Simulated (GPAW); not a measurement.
**SnSe2: what the settings do to the optical spectrum**

Settings are changed, step by step, from a base run on SnSe2.

Method: DFT, PBE, plane-wave PAW (GPAW data sets), scalar-relativistic, RPA, optical limit, in GPAW 26.7.0.

Report form: the programs' logs are mostly left out.

### 1. Starting point

The structure is trigonal, space group P-3m1 (No. 164). Conventional cell: a = 3.811 Å, b = 3.811 Å, c = 6.136 Å, α = 90.00°, β = 90.00°, γ = 120.00°. Nearest to Sn lie 6 Se at 2.68 Å. Nearest to Se lie 3 Sn at 2.68 Å. Farther neighbours and most contacts between anions are not listed.

Coordinates:

```xyz
3
Lattice="3.8110 0.0000 0.0000 -1.9055 3.3004 0.0000 0.0000 0.0000 6.1360" Properties=species:S:1:pos:R:3 pbc="T T T"
Sn    0.0000    0.0000    0.0000
Se    1.9055    1.1001    4.6081
Se    0.0000    2.2003    1.5279
```

### 2. Bands for the response

At the fixed density, many empty bands are solved on the mesh of the response, since the spectrum sums over them.

This step: DFT, PBE, plane-wave PAW (GPAW data sets), scalar-relativistic, bands at fixed density (GPAW 26.7.0).

Input file nscf.py:

```python
from ase.dft.bandgap import bandgap
from gpaw import GPAW, FermiDirac

calc = GPAW('gs.gpw').fixed_density(kpts={'size': (9, 9, 5), 'gamma': True}, nbands=75, convergence={'bands': 69},
                                    occupations=FermiDirac(0.001), txt='nscf.txt')
print('gap (eV)', bandgap(calc, output=None)[0])
print('direct gap (eV)', bandgap(calc, direct=True, output=None)[0])
print('top band over the Fermi level (eV)', min(calc.get_eigenvalues(kpt=k)[68] for k in range(len(calc.get_ibz_k_points()))) - calc.get_fermi_level())
calc.write('full.gpw', mode='all')
```

Command:

```sh
OMP_NUM_THREADS=1 python nscf.py
```

Elapsed: 2.8 min, on 1 thread of Arm Neoverse V2, shared host; peak memory 0.29 GiB.

Numbers from this step:

```
gap on the k-mesh      : 0.7717 eV
direct gap on the mesh : 1.106 eV
```

### 3. Dielectric function, RPA

Local fields let the induced charge screen the field inside the cell, which as a rule lowers ε, most along directions where the density is uneven.

This step: DFT, PBE, plane-wave PAW (GPAW data sets), scalar-relativistic, RPA, optical limit (GPAW 26.7.0).

Input file df.py:

```python
from gpaw.response.df import DielectricFunction

df = DielectricFunction('full.gpw', frequencies={'type': 'nonlinear', 'domega0': 0.03, 'omega2': 8},
                        ecut=50,
                        eta=0.15,
                        nbands=69,
                        txt='df.txt')
for direction in ['x', 'z']:
    df.get_dielectric_function(xc='RPA', direction=direction, filename=f'df_{direction}.csv')
```

Command:

```sh
OMP_NUM_THREADS=1 python df.py
```

Run time: 15 s. Hardware: 1 thread; peak memory 0.34 GiB.

This step gave:

| Item | Value |
| --- | --- |
| electronic dielectric constant ε∞, mean over x, y and z (by symmetry where fewer were run) | 9.908 |

Sum at mesh points, not converged in k; values under the direct gap are tails of Lorentzian lines. The Im ε by photon energy; read off at these points:

| photon energy (eV) | E ∥ x | E ∥ z |
| --- | --- | --- |
| 0.00 | 0 | 0 |
| 0.50 | 0.167 | 0.237 |
| 1.00 | 0.563 | 1.63 |
| 1.50 | 2.65 | 3.08 |
| 1.88 | 5.28 | 9.30 |
| 2.00 | 5.00 | 8.29 |
| 2.50 | 6.18 | 5.27 |
| 3.00 | 6.39 | 2.14 |
| 3.50 | 13.3 | 1.40 |
| 3.94 | 14.2 | 1.86 |
| 4.00 | 13.9 | 2.11 |
| 4.50 | 12.0 | 3.19 |
| 4.65 | 13.1 | 3.21 |
| 5.00 | 12.4 | 6.14 |
| 5.08 | 12.5 | 6.43 |
| 5.50 | 10.9 | 5.66 |
| 6.00 | 8.46 | 5.29 |
| 6.50 | 5.90 | 4.94 |
| 7.00 | 4.70 | 4.88 |
| 7.50 | 3.01 | 3.68 |
| 8.00 | 2.81 | 3.32 |
| 8.50 | 3.74 | 3.37 |
| 8.58 | 3.85 | 3.65 |
| 9.00 | 2.79 | 6.17 |
| 9.50 | 2.97 | 5.16 |
| 10.00 | 2.19 | 4.73 |
| 10.50 | 1.61 | 4.76 |
| 11.00 | 1.52 | 3.78 |
| 11.50 | 1.42 | 3.05 |
| 12.00 | 1.05 | 2.29 |
| 12.50 | 0.979 | 1.65 |
| 13.00 | 0.912 | 1.26 |
| 13.50 | 0.880 | 1.09 |

### 4. Scissors of 0.4 eV

The gap is opened by hand; the transitions move up and the static response falls.

df.py, as its differences from that of step 3:

```diff
@@ -6,2 +6,3 @@
                         nbands=69,
+                        eshift=0.4,
                         txt='df.txt')
```

Command:

```sh
OMP_NUM_THREADS=1 python df.py
```

Run time: 15 s. Hardware: 1 thread; peak memory 0.34 GiB.

Read-outs, printed or worked out from the files:

- electronic dielectric constant ε∞, mean over x, y and z (by symmetry where fewer were run): 9.014
- main peak of Im epsilon, first axis: 4.340 eV

The runs together, line E ∥ x. Im ε, E ∥ x against photon energy; read off at these points:

| photon energy (eV) | base run | scissors of 0.4 eV |
| --- | --- | --- |
| 0.00 | 0 | 0 |
| 0.50 | 0.167 | 0.100 |
| 1.00 | 0.563 | 0.258 |
| 1.50 | 2.65 | 0.811 |
| 2.00 | 5.00 | 3.05 |
| 2.50 | 6.18 | 5.36 |
| 3.00 | 6.39 | 5.88 |
| 3.50 | 13.3 | 8.15 |
| 3.94 | 14.2 | 13.6 |
| 4.00 | 13.9 | 13.8 |
| 4.33 | 10.7 | 14.2 |
| 4.50 | 12.0 | 12.5 |
| 4.65 | 13.1 | 10.9 |
| 5.00 | 12.4 | 13.1 |
| 5.50 | 10.9 | 12.4 |
| 6.00 | 8.46 | 10.2 |
| 6.50 | 5.90 | 8.71 |
| 7.00 | 4.70 | 5.73 |
| 7.50 | 3.01 | 4.21 |
| 8.00 | 2.81 | 3.02 |
| 8.50 | 3.74 | 3.11 |
| 8.58 | 3.85 | 3.27 |
| 9.00 | 2.79 | 3.84 |
| 9.50 | 2.97 | 2.65 |
| 10.00 | 2.19 | 2.89 |
| 10.50 | 1.61 | 2.12 |
| 11.00 | 1.52 | 1.64 |
| 11.50 | 1.42 | 1.51 |
| 12.00 | 1.05 | 1.36 |
| 12.50 | 0.979 | 1.04 |
| 13.00 | 0.912 | 0.983 |
| 13.50 | 0.880 | 0.892 |

ε∞ goes from 9.91 to 9.01, at about the same cost with the bands' step included (this step alone took 15 s, against 15 s).

### 5. Scissors of 0.8 eV

A scissors shift moves all empty bands up rigidly, as a cheap stand-in for the quasiparticle correction.

df.py, as its differences from that of step 4:

```diff
@@ -6,3 +6,3 @@
                         nbands=69,
-                        eshift=0.4,
+                        eshift=0.8,
                         txt='df.txt')
```

Command:

```sh
OMP_NUM_THREADS=1 python df.py
```

The job ended after 15 s (1 thread; peak memory 0.34 GiB).

This step gave:

- electronic dielectric constant ε∞, mean over x, y and z (by symmetry where fewer were run): 8.321
- main peak of Im epsilon, first axis: 4.738 eV

The runs together, line E ∥ x. Im ε, E ∥ x against photon energy; read off at these points:

| photon energy (eV) | base run | scissors of 0.8 eV |
| --- | --- | --- |
| 0.000 | 0 | 0 |
| 0.250 | 0.0763 | 0.0326 |
| 0.500 | 0.167 | 0.0676 |
| 0.750 | 0.299 | 0.108 |
| 1.000 | 0.563 | 0.158 |
| 1.250 | 1.45 | 0.226 |
| 1.500 | 2.65 | 0.334 |
| 1.750 | 4.50 | 0.546 |
| 2.000 | 5.00 | 1.22 |
| 2.250 | 5.19 | 2.61 |
| 2.500 | 6.18 | 3.93 |
| 2.750 | 5.13 | 5.12 |
| 3.000 | 6.39 | 5.41 |
| 3.250 | 11.2 | 6.08 |
| 3.500 | 13.3 | 5.40 |
| 3.750 | 13.7 | 5.88 |
| 3.936 | 14.2 | 8.96 |
| 4.000 | 13.9 | 10.3 |
| 4.250 | 10.8 | 12.8 |
| 4.500 | 12.0 | 13.8 |
| 4.654 | 13.1 | 13.9 |
| 4.750 | 12.6 | 14.2 |
| 5.000 | 12.4 | 11.3 |
| 5.250 | 11.3 | 11.5 |
| 5.500 | 10.9 | 13.0 |
| 5.750 | 9.15 | 12.4 |
| 6.000 | 8.46 | 11.7 |
| 6.250 | 7.85 | 11.3 |
| 6.500 | 5.90 | 9.53 |
| 6.750 | 5.51 | 8.51 |
| 7.000 | 4.70 | 8.47 |
| 7.250 | 3.54 | 6.11 |
| 7.500 | 3.01 | 5.64 |
| 7.750 | 2.86 | 4.96 |
| 8.000 | 2.81 | 3.77 |
| 8.250 | 3.30 | 3.09 |
| 8.500 | 3.74 | 2.95 |
| 8.578 | 3.85 | 2.85 |
| 8.750 | 3.39 | 2.76 |
| 9.000 | 2.79 | 3.29 |
| 9.250 | 2.61 | 3.63 |
| 9.500 | 2.97 | 3.61 |
| 9.750 | 2.46 | 2.89 |
| 10.000 | 2.19 | 2.61 |
| 10.250 | 1.91 | 2.95 |
| 10.500 | 1.61 | 2.63 |
| 10.750 | 1.69 | 2.22 |
| 11.000 | 1.52 | 2.00 |
| 11.250 | 1.47 | 1.65 |
| 11.500 | 1.42 | 1.70 |
| 11.750 | 1.16 | 1.55 |
| 12.000 | 1.05 | 1.50 |
| 12.250 | 0.954 | 1.46 |
| 12.500 | 0.979 | 1.24 |
| 12.750 | 0.956 | 1.06 |
| 13.000 | 0.912 | 0.993 |
| 13.250 | 0.873 | 0.981 |
| 13.500 | 0.880 | 0.977 |
| 13.750 | 0.852 | 0.928 |

ε∞ goes from 9.91 to 8.32, at about the same cost with the bands' step included (this step alone took 15 s, against 15 s).

### 6. Scissors of 1.2 eV

df.py, as its differences from that of step 5:

```diff
@@ -6,3 +6,3 @@
                         nbands=69,
-                        eshift=0.8,
+                        eshift=1.2,
                         txt='df.txt')
```

Command:

```sh
OMP_NUM_THREADS=1 python df.py
```

It took 15 s on 1 thread; peak memory 0.34 GiB.

Numbers from this step:

| Item | Value |
| --- | --- |
| electronic dielectric constant ε∞, mean over x, y and z (by symmetry where fewer were run) | 7.760 |
| main peak of Im epsilon, first axis | 5.139 eV |

The runs together, line E ∥ x. Im ε, E ∥ x against photon energy; read off at these points:

| photon energy (eV) | base run | scissors of 1.2 eV |
| --- | --- | --- |
| 0.00 | 0 | 0 |
| 0.50 | 0.167 | 0.0487 |
| 1.00 | 0.563 | 0.109 |
| 1.50 | 2.65 | 0.202 |
| 2.00 | 5.00 | 0.414 |
| 2.50 | 6.18 | 1.85 |
| 3.00 | 6.39 | 5.08 |
| 3.50 | 13.3 | 5.21 |
| 3.94 | 14.2 | 5.23 |
| 4.00 | 13.9 | 5.08 |
| 4.50 | 12.0 | 11.8 |
| 4.65 | 13.1 | 12.8 |
| 5.00 | 12.4 | 13.8 |
| 5.12 | 12.2 | 14.2 |
| 5.50 | 10.9 | 10.8 |
| 6.00 | 8.46 | 12.4 |
| 6.50 | 5.90 | 11.2 |
| 7.00 | 4.70 | 8.99 |
| 7.50 | 3.01 | 7.35 |
| 8.00 | 2.81 | 5.50 |
| 8.50 | 3.74 | 3.45 |
| 8.58 | 3.85 | 3.22 |
| 9.00 | 2.79 | 2.83 |
| 9.50 | 2.97 | 3.37 |
| 10.00 | 2.19 | 3.25 |
| 10.50 | 1.61 | 2.71 |
| 11.00 | 1.52 | 2.38 |
| 11.50 | 1.42 | 1.86 |
| 12.00 | 1.05 | 1.68 |
| 12.50 | 0.979 | 1.47 |
| 13.00 | 0.912 | 1.12 |
| 13.50 | 0.880 | 0.961 |

ε∞ goes from 9.91 to 7.76, at about the same cost with the bands' step included (this step alone took 15 s, against 15 s).

The most distinct maxima of the Im ε, E ∥ x (base run) lie at 3.94 and 4.65 eV, the highest at 3.94 eV. 

### 7. Scissors of 1.6 eV

df.py, as its differences from that of step 6:

```diff
@@ -6,3 +6,3 @@
                         nbands=69,
-                        eshift=1.2,
+                        eshift=1.6,
                         txt='df.txt')
```

Command:

```sh
OMP_NUM_THREADS=1 python df.py
```

Run time: 15 s. Hardware: 1 thread; peak memory 0.34 GiB.

This step gave:

```
electronic dielectric constant ε∞, mean over x, y and z (by symmetry where fewer were run) : 7.293
main peak of Im epsilon, first axis                                                        : 5.541 eV
```

The runs together, line E ∥ x. The Im ε, E ∥ x by photon energy; read off at these points:

| photon energy (eV) | base run | scissors of 1.6 eV |
| --- | --- | --- |
| 0.00 | 0 | 0 |
| 0.50 | 0.167 | 0.0367 |
| 1.00 | 0.563 | 0.0796 |
| 1.50 | 2.65 | 0.139 |
| 2.00 | 5.00 | 0.241 |
| 2.50 | 6.18 | 0.512 |
| 3.00 | 6.39 | 2.46 |
| 3.50 | 13.3 | 5.29 |
| 3.94 | 14.2 | 5.34 |
| 4.00 | 13.9 | 5.76 |
| 4.50 | 12.0 | 5.47 |
| 4.65 | 13.1 | 7.20 |
| 5.00 | 12.4 | 12.3 |
| 5.50 | 10.9 | 14.2 |
| 5.56 | 10.4 | 14.2 |
| 6.00 | 8.46 | 11.1 |
| 6.50 | 5.90 | 12.3 |
| 7.00 | 4.70 | 11.4 |
| 7.50 | 3.01 | 8.64 |
| 8.00 | 2.81 | 6.42 |
| 8.50 | 3.74 | 5.18 |
| 8.58 | 3.85 | 4.89 |
| 9.00 | 2.79 | 3.20 |
| 9.50 | 2.97 | 2.76 |
| 10.00 | 2.19 | 3.52 |
| 10.50 | 1.61 | 2.98 |
| 11.00 | 1.52 | 2.89 |
| 11.50 | 1.42 | 2.25 |
| 12.00 | 1.05 | 1.72 |
| 12.50 | 0.979 | 1.60 |
| 13.00 | 0.912 | 1.47 |
| 13.50 | 0.880 | 1.08 |

ε∞ goes from 9.91 to 7.29, at about the same cost with the bands' step included (this step alone took 15 s, against 15 s).

The most distinct maxima of the Im ε, E ∥ x (base run) lie at 3.94 and 4.65 eV, the highest at 3.94 eV. 

### 8. Scissors of 2 eV

df.py, as its differences from that of step 7:

```diff
@@ -6,3 +6,3 @@
                         nbands=69,
-                        eshift=1.6,
+                        eshift=2.0,
                         txt='df.txt')
```

Command:

```sh
OMP_NUM_THREADS=1 python df.py
```

Wall time 15 s (1 thread); peak memory 0.34 GiB.

Read-outs, printed or worked out from the files:

| Quantity | Value |
| --- | --- |
| electronic dielectric constant ε∞, mean over x, y and z (by symmetry where fewer were run) | 6.896 |
| main peak of Im epsilon, first axis | 5.941 eV |

The Im ε, E ∥ x has structure finer than the step of the table below, so its rows give means over 0.5 eV, whole bins alone (the curve runs from 0 to 14.0 eV). Peaks (eV: height): base run 3.94: 14.2, 4.65: 13.1; scissors of 2 eV 5.92: 14.3, 6.66: 13.3.

The runs together, line E ∥ x. Im ε, E ∥ x against photon energy; means over each step:

| photon energy (eV) | base run | scissors of 2 eV |
| --- | --- | --- |
| 0.5 | 0.174 | 0.0287 |
| 1.0 | 0.660 | 0.0613 |
| 1.5 | 2.76 | 0.103 |
| 2.0 | 5.18 | 0.167 |
| 2.5 | 5.65 | 0.289 |
| 3.0 | 7.06 | 0.747 |
| 3.5 | 12.9 | 2.83 |
| 4.0 | 13.1 | 5.25 |
| 4.5 | 11.9 | 5.72 |
| 5.0 | 12.2 | 7.15 |
| 5.5 | 10.6 | 13.0 |
| 6.0 | 8.56 | 13.2 |
| 6.5 | 6.14 | 12.1 |
| 7.0 | 4.61 | 12.3 |
| 7.5 | 3.09 | 10.7 |
| 8.0 | 2.94 | 8.74 |
| 8.5 | 3.58 | 6.31 |
| 9.0 | 2.84 | 4.74 |
| 9.5 | 2.79 | 3.18 |
| 10.0 | 2.17 | 3.00 |
| 10.5 | 1.69 | 3.64 |
| 11.0 | 1.55 | 2.90 |
| 11.5 | 1.38 | 2.84 |
| 12.0 | 1.04 | 2.22 |
| 12.5 | 0.964 | 1.73 |
| 13.0 | 0.906 | 1.59 |
| 13.5 | 0.877 | 1.41 |

ε∞ goes from 9.91 to 6.90, at about the same cost with the bands' step included (this step alone took 15 s, against 15 s).

### 9. The ladder

Times include the step that made the bands; memory is that of the last step alone.

Times are for 1 thread of Arm Neoverse V2, shared host. The runs compared:

| no. | run | electronic dielectric constant ε∞, mean over x, y and z (by symmetry where fewer were run) | time | memory (GiB) |
| --- | --- | --- | --- | --- |
| 1 | dielectric function, RPA | 9.908 | 3.1 min | 0.34 |
| 2 | scissors of 0.4 eV | 9.014 | 3.1 min | 0.34 |
| 3 | scissors of 0.8 eV | 8.321 | 3.1 min | 0.34 |
| 4 | scissors of 1.2 eV | 7.760 | 3.1 min | 0.34 |
| 5 | scissors of 1.6 eV | 7.293 | 3.1 min | 0.34 |
| 6 | scissors of 2 eV | 6.896 | 3.1 min | 0.34 |

### 10. Outcome

| Item | Value |
| --- | --- |
| electronic dielectric constant ε∞, mean over x, y and z (by symmetry where fewer were run) (RPA) | 9.91 |

In words: ε∞ moves most in “scissors of 2 eV” (-30 %), “scissors of 1.6 eV” (-26 %) and “scissors of 1.2 eV” (-22 %). On the mesh the gap is 0.77 eV and the least direct gap 1.11 eV, so on this mesh the band edges lie at different points. Across the runs of step 9 the electronic dielectric constant ε∞, mean over x, y and z (by symmetry where fewer were run) runs from 6.90 (scissors of 2 eV) to 9.91 (dielectric function, RPA). Excitons and phonon-assisted transitions are missing; PBE gaps are as a rule too small, which pulls the onset down and ε∞ up. Spin-orbit coupling is left out although heavy atoms are present. In the base run the sum runs over mesh points 0.21 Å⁻¹ apart with no interpolation, so peaks are partly noise of the mesh; over so small a direct gap single mesh points weigh heavily, so ε∞, n and their changes from run to run can be far off.

[Machine, clock and banner lines and Python warnings are left out of the logs.]

[Logs are printed without paths, hosts, clocks, repeated set-up lines and the standing remarks that a program may print on its own settings, such as how far it seeks lower states.]

[Hosts, paths, dates, database ids (printed as entryN), source tags and the programs' standing remarks are cut or masked in the printed files.]
